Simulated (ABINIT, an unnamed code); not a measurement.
# How the form of the self-energy moves the gap of WN2 (P-6m2), part 2 of 2

Aim: compare treatments of exchange, screening and correlation for the gap of WN2 (P-6m2).

ABINIT 10.8.3.22 (patched build); LDA and many-body steps on it, plane waves. Known limits of the many-body steps: not at the basis limit; no spin-orbit coupling; coarse k mesh.

So far. Step 5 (G0W0, Hybertsen-Louie plasmon pole): Against G0W0 in ABINIT (3×3×4 mesh, 31 bands, screening to 114.3 eV, Godby-Needs plasmon pole), the gap moves by +0.036 eV. Step 6 (G0W0, von der Linden-Horsch plasmon pole): Against G0W0 in ABINIT (3×3×4 mesh, 31 bands, screening to 114.3 eV, Godby-Needs plasmon pole), the gap moves by +0.011 eV.

**7. One-shot COHSEX**

This step: one-shot COHSEX on LDA, plane waves, norm-conserving pseudopotentials.

Input file run.abi:

```
acell 3*1.0 Angstrom
rprim 
  2.916411721865 -0.000000000017 0.000000000000
  -1.458205860918 2.525686639039 0.000000000000
  0.000000000000 0.000000000000 3.901108730000
ntypat 2
znucl 74 7
natom 3
typat 1 2 2
xred 
  0.666666666667 0.333333333333 0.500000000000
  0.000000000000 -0.000000000000 0.818249040000
  0.000000000000 -0.000000000000 0.181750960000
pp_dirpath "pseudos"
pseudos "W.upf, N.upf"
ecut 36
ngkpt 3 3 4
nshiftk 1
shiftk 0 0 0
kptopt 1
chksymbreak 0
istwfk *1
occopt 1
irdwfk 1
optdriver 4
nband 31
gwcalctyp 7
ecutsigx 36
symsigma 1
nkptgw 3
kptgw 
  0.3333333333 0.3333333333 0.5000000000
  0.3333333333 0.3333333333 0.0000000000
  0.0000000000 0.0000000000 0.0000000000
bdgw 
  11 14
  11 14
  10 14
ecuteps 4.2
irdscr 1
indata_prefix "in"
outdata_prefix "out"
tmpdata_prefix "tmp"
```

Started as:

```
abinit run.abi > log
```

Numbers of over 12 decimals in the logs are rounded to 6 here.

Log:

```text
.Version 10.8.3.22 of ABINIT. v10.8.2 released Aug 2026.

 Symmetries : space group P-6 m 2 (#187); Bravais hP (primitive hexag.)
[... echo of the input left out ...]
== DATASET  1 ==================================================================
-   mpi_nproc: 1, omp_nthreads: -1 (-1 if OMP is not activated)

--- !DatasetInfo
iteration_state: {dtset: 1, }
dimensions: {natom: 3, nkpt: 9, mband: 31, nsppol: 1, nspinor: 1, nspden: 1, mpw: 2041, }
cutoff_energies: {ecut:  36.0, pawecutdg:  -1.0, }
[...]
Band     E0 <VxcDFT>   SigX SigC(E0)      Z dSigC/dE  Sig(E)    E-E0       E
[...]
13  15.556 -17.597 -12.717  -5.315   1.000   0.000 -18.032  -0.436  15.121
       14  15.556 -17.597 -12.717  -5.315   1.000   0.000 -18.032  -0.436  15.121

== END DATASET(S) ==============================================================
================================================================================

 -outvars: echo values of variables after computation  --------
           etotal      0.0000000000E+00
            nband          31
             nkpt           9
          spgroup         187
 [... the other variables as echoed above ...]

 Calculation completed.
```

Numbers from this step:

- quasiparticle gap on the points computed: 2.026 eV
- starting gap on the mesh: 1.260 eV
- k of the valence top: 0.3333, 0.3333, 0.5
- k of the conduction bottom: 0.3333, 0.3333, 0
- least direct quasiparticle gap on the computed points: 2.450 eV

Against G0W0 in ABINIT (3×3×4 mesh, 31 bands, screening to 114.3 eV, Godby-Needs plasmon pole), the gap moves by +0.273 eV.

**8. One-shot Hartree-Fock**

This step: one-shot Hartree-Fock on LDA, plane waves, norm-conserving pseudopotentials.

run.abi: that of step 7 with these lines changed.

```diff
@@ -25,4 +25,4 @@
 optdriver 4
-nband 31
-gwcalctyp 7
+nband 16
+gwcalctyp 5
 ecutsigx 36
@@ -38,4 +38,4 @@
   10 14
-ecuteps 4.2
-irdscr 1
+ixc_sigma 40
+fftgw 31
 indata_prefix "in"
```

Started as:

```
abinit run.abi > log
```

Log:

```text
.Version 10.8.3.22 of ABINIT. v10.8.2 released Aug 2026.

 Symmetries : space group P-6 m 2 (#187); Bravais hP (primitive hexag.)
[... echo of the input left out ...]
== DATASET  1 ==================================================================
-   mpi_nproc: 1, omp_nthreads: -1 (-1 if OMP is not activated)

--- !DatasetInfo
iteration_state: {dtset: 1, }
dimensions: {natom: 3, nkpt: 9, mband: 16, nsppol: 1, nspinor: 1, nspden: 1, mpw: 2041, }
cutoff_energies: {ecut:  36.0, pawecutdg:  -1.0, }
[...]
Band     E0 <VxcDFT>   SigX SigC(E0)      Z dSigC/dE  Sig(E)    E-E0       E
[...]
13  15.556 -17.597 -12.717   0.000   1.000   0.000 -12.717   4.879  20.436
       14  15.556 -17.597 -12.717   0.000   1.000   0.000 -12.717   4.879  20.436

== END DATASET(S) ==============================================================
================================================================================

 -outvars: echo values of variables after computation  --------
           etotal      0.0000000000E+00
            nband          16
             nkpt           9
          spgroup         187
 [... the other variables as echoed above ...]

 Calculation completed.
```

Numbers from this step:

```
quasiparticle gap on the points computed              : 6.970 eV
starting gap on the mesh                              : 1.260 eV
k of the valence top                                  : 0.3333, 0.3333, 0.5
k of the conduction bottom                            : 0.3333, 0.3333, 0
least direct quasiparticle gap on the computed points : 7.694 eV
```

Against G0W0 in ABINIT (3×3×4 mesh, 31 bands, screening to 114.3 eV, Godby-Needs plasmon pole), the gap moves by +5.217 eV.

**9. Screening, 3×3×4 mesh, 31 bands, screening to 114.3 eV**

This step: RPA screening on LDA, plane waves, norm-conserving pseudopotentials.

run.abi: that of step 8 with these lines changed.

```diff
@@ -24,18 +24,14 @@
 irdwfk 1
-optdriver 4
-nband 16
-gwcalctyp 5
-ecutsigx 36
-symsigma 1
-nkptgw 3
-kptgw 
-  0.3333333333 0.3333333333 0.5000000000
-  0.3333333333 0.3333333333 0.0000000000
-  0.0000000000 0.0000000000 0.0000000000
-bdgw 
-  11 14
-  11 14
-  10 14
-ixc_sigma 40
-fftgw 31
+optdriver 3
+nband 31
+ecuteps 4.2
+inclvkb 2
+awtr 1
+symchi 1
+gwcalctyp 2
+nfreqre 16
+freqremax 40 eV
+nfreqim 8
+spmeth 1
+nomegasf 120
 indata_prefix "in"
```

Started as:

```
abinit run.abi > log
```

Log:

```text
.Version 10.8.3.22 of ABINIT. v10.8.2 released Aug 2026.

 Symmetries : space group P-6 m 2 (#187); Bravais hP (primitive hexag.)
[... echo of the input left out ...]
== DATASET  1 ==================================================================
-   mpi_nproc: 1, omp_nthreads: -1 (-1 if OMP is not activated)

--- !DatasetInfo
iteration_state: {dtset: 1, }
dimensions: {natom: 3, nkpt: 9, mband: 31, nsppol: 1, nspinor: 1, nspden: 1, mpw: 2041, }
cutoff_energies: {ecut:  36.0, pawecutdg:  -1.0, }
electrons: {nelect:   2.40000000E+01, charge:   0.00000000E+00, occopt:   1.00000000E+00, tsmear:   1.00000000E-02, }

 SCREENING: Calculation of the susceptibility and dielectric matrices

 Based on a program developped by R.W. Godby, V. Olevano, G. Onida, and L. Reining.
 Incorporated in ABINIT by V. Olevano, G.-M. Rignanese, and M. Torrent.
.Using double precision arithmetic ; gwpc =  8

[... cell and pseudopotentials left out ...]
--------------------------------------------------------------------------------

 ==== K-mesh for the wavefunctions ====
 Number of points in the irreducible wedge :     9
[... list of points left out ...]
 Together with 12 symmetry operations and time-reversal symmetry
 yields    36 points in the full Brillouin Zone.

 ==== Q-mesh for the screening function ====
 Number of points in the irreducible wedge :     9
[... list of points left out ...]
 Together with 12 symmetry operations and time-reversal symmetry
 yields    36 points in the full Brillouin Zone.

 setmesh: FFT mesh size selected  =    18x   18x   27
          total number of points  =         8748

 vcoul_init : cutoff-mode = AUXILIARY_FUNCTION
 q-points for optical limit:   1
     1)      0.000010    0.000020    0.000030

- screening: taking advantage of time-reversal symmetry
- Maximum band index for partially occupied states nbvw = 12
- Remaining bands to be divided among processors   nbcw = 19
- Number of bands treated by each node ~19

 Number of electrons calculated from density =   24.0000; Expected =   24.0000
 average of density, n =  0.123765
 r_s =    1.2448
 omega_plasma =   33.9355 [eV]

 calculating chi0 at frequencies [eV] :
  1    0.000000E+00    0.000000E+00
  2    2.666667E+00    0.000000E+00
  3    5.333333E+00    0.000000E+00
[...]
23    0.000000E+00    8.642791E+01
 24    0.000000E+00    1.216914E+02

--------------------------------------------------------------------------------
  q-point number  1        q = ( 0.000000, 0.000000, 0.000000) [r.l.u.]
--------------------------------------------------------------------------------
[... chi0 elements left out ...]
  [... further frequencies ...]

 No. of calculated frequencies >  15, stop printing
 For q-point:  0.000010 0.000020 0.000030
  dielectric constant =  17.4383
  dielectric constant without local fields =  19.0808

  Average fulfillment of the sum rule on Im[epsilon] for q-point    1 :     38.04  [%]
[... wings left out ...]
  q-point number  2        q = ( 0.333333, 0.000000, 0.000000) [r.l.u.]
--------------------------------------------------------------------------------
[... chi0 elements left out ...]
  [... further frequencies ...]

 No. of calculated frequencies >  15, stop printing
  Average fulfillment of the sum rule on Im[epsilon] for q-point    2 :     57.14  [%]

 [... 7 further q-points ...]
```

This step gave:

```yaml
eps_infinity_with_local_fields_on_this_mesh_along_the_program_s_q_direction: 17.44
the_same_without_local_fields: 19.08
plasma_frequency: 33.94 eV
plane_waves_in_the_screening_matrix: 97
```

**10. G0W0, contour deformation**

This step: G0W0 on LDA, plane waves, norm-conserving pseudopotentials.

run.abi: that of step 9 with these lines changed.

```diff
@@ -24,14 +24,18 @@
 irdwfk 1
-optdriver 3
+optdriver 4
 nband 31
+gwcalctyp 2
+ecutsigx 36
+symsigma 1
+nkptgw 3
+kptgw 
+  0.3333333333 0.3333333333 0.5000000000
+  0.3333333333 0.3333333333 0.0000000000
+  0.0000000000 0.0000000000 0.0000000000
+bdgw 
+  11 14
+  11 14
+  10 14
 ecuteps 4.2
-inclvkb 2
-awtr 1
-symchi 1
-gwcalctyp 2
-nfreqre 16
-freqremax 40 eV
-nfreqim 8
-spmeth 1
-nomegasf 120
+irdscr 1
 indata_prefix "in"
```

Started as:

```
abinit run.abi > log
```

Log:

```text
.Version 10.8.3.22 of ABINIT. v10.8.2 released Aug 2026.

 Symmetries : space group P-6 m 2 (#187); Bravais hP (primitive hexag.)
[... echo of the input left out ...]
== DATASET  1 ==================================================================
-   mpi_nproc: 1, omp_nthreads: -1 (-1 if OMP is not activated)

--- !DatasetInfo
iteration_state: {dtset: 1, }
dimensions: {natom: 3, nkpt: 9, mband: 31, nsppol: 1, nspinor: 1, nspden: 1, mpw: 2041, }
cutoff_energies: {ecut:  36.0, pawecutdg:  -1.0, }
[...]
Band     E0 <VxcDFT>   SigX SigC(E0)      Z dSigC/dE  Sig(E)    E-E0       E
[...]
14  15.556 -17.597 -12.717  -2.729   0.782  -0.279 -15.916   1.681  17.237
       14   0.000   0.000   0.000   0.000   0.000   0.000   0.000   0.000   0.000

== END DATASET(S) ==============================================================
================================================================================

 -outvars: echo values of variables after computation  --------
           etotal      0.0000000000E+00
            nband          31
             nkpt           9
          spgroup         187
 [... the other variables as echoed above ...]

 Calculation completed.
```

This step gave:

| Item | Value |
| --- | --- |
| G0W0 gap on the points computed | 1.697 eV |
| starting gap on the mesh | 1.260 eV |
| k of the valence top | 0.3333, 0.3333, 0.5 |
| k of the conduction bottom | 0.3333, 0.3333, 0 |
| least direct G0W0 gap on the computed points | 2.053 eV |

Against G0W0 in ABINIT (3×3×4 mesh, 31 bands, screening to 114.3 eV, Godby-Needs plasmon pole), the gap moves by −0.056 eV.

**11. The runs together**

```
                                     run   mesh  bands  screening cutoff (eV)  DFT gap (eV)  gap on the mesh (eV)  direct (eV)  ε∞ used
          G0W0, Godby-Needs plasmon pole  3×3×4     31                  114.3         1.260                 1.753        2.063    17.01
      G0W0, Hybertsen-Louie plasmon pole  3×3×4     31                  114.3         1.260                 1.789        2.084    17.01
G0W0, von der Linden-Horsch plasmon pole  3×3×4     31                  114.3         1.260                 1.764        2.106    17.01
                         one-shot COHSEX  3×3×4     31                  114.3         1.260                 2.026        2.450    17.01
                   one-shot Hartree-Fock  3×3×4      -                      -         1.260                 6.970        7.694        -
               G0W0, contour deformation  3×3×4     31                  114.3         1.260                 1.697        2.053    17.44
```

**12. What came out**

```yaml
g0w0_godby_needs_plasmon_pole: 1.753 eV
g0w0_hybertsen_louie_plasmon_pole: 1.789 eV
g0w0_von_der_linden_horsch_plasmon_pole: 1.764 eV
one_shot_cohsex: 2.026 eV
one_shot_hartree_fock: 6.970 eV
g0w0_contour_deformation: 1.697 eV
known_limits: not at the basis limit; no spin-orbit coupling; coarse k mesh
```

**Reading.** G0W0, Hybertsen-Louie plasmon pole: +0.036 eV against G0W0, Godby-Needs plasmon pole. G0W0, von der Linden-Horsch plasmon pole: +0.011 eV against G0W0, Godby-Needs plasmon pole. One-shot COHSEX: +0.273 eV against G0W0, Godby-Needs plasmon pole. One-shot Hartree-Fock: +5.217 eV against G0W0, Godby-Needs plasmon pole. G0W0, contour deformation: −0.056 eV against G0W0, Godby-Needs plasmon pole. Bare exchange alone opens the gap to 6.97 eV; against G0W0, correlation takes back 5.22 eV. Static COHSEX lies above G0W0: it lacks the factor Z and overstates the Coulomb hole of the filled states. Bands and cutoff are finite, so the gap is not at the basis limit. The miss can reach some tenths of an eV and take either sign; the mesh is an error of its own. In the G0W0 runs levels were corrected at 3 k points alone, so a gap called «on the mesh» is the least over those, and an edge elsewhere would be missed. A denser mesh or path gives a starting gap of 1.18 eV: the GW mesh misses a band edge, so its gaps are not the fundamental one. The 3×3×4 mesh is coarse for this cell, which bears on the long-range parts of exchange and screening. The many-body steps are scalar-relativistic: spin-orbit coupling is not in them.

[Paths, hosts, dates, memory and timing lines, banners, echoed tables and standing remarks are left out of the program output.]

[Logs are printed without paths, hosts, clocks, repeated set-up lines and the standing remarks that a program may print on its own settings, such as how far it seeks lower states.]

[Runs of the session that timed out or met a known fault of the program may be left out.]

[Hosts, paths, dates, database ids (printed as entryN), source tags and the programs' standing remarks are cut or masked in the printed files.]

[G0W0 gaps are taken among the corrected bands and points alone; a level outside them can change the order at an edge.]

[Where the unnamed code stands beside ABINIT at settings called matched, ABINIT's density can come from a denser mesh and the files from another edition; pairs whose starting gaps differed by over 0.03 eV were left out, so agreement reads better than it is.]
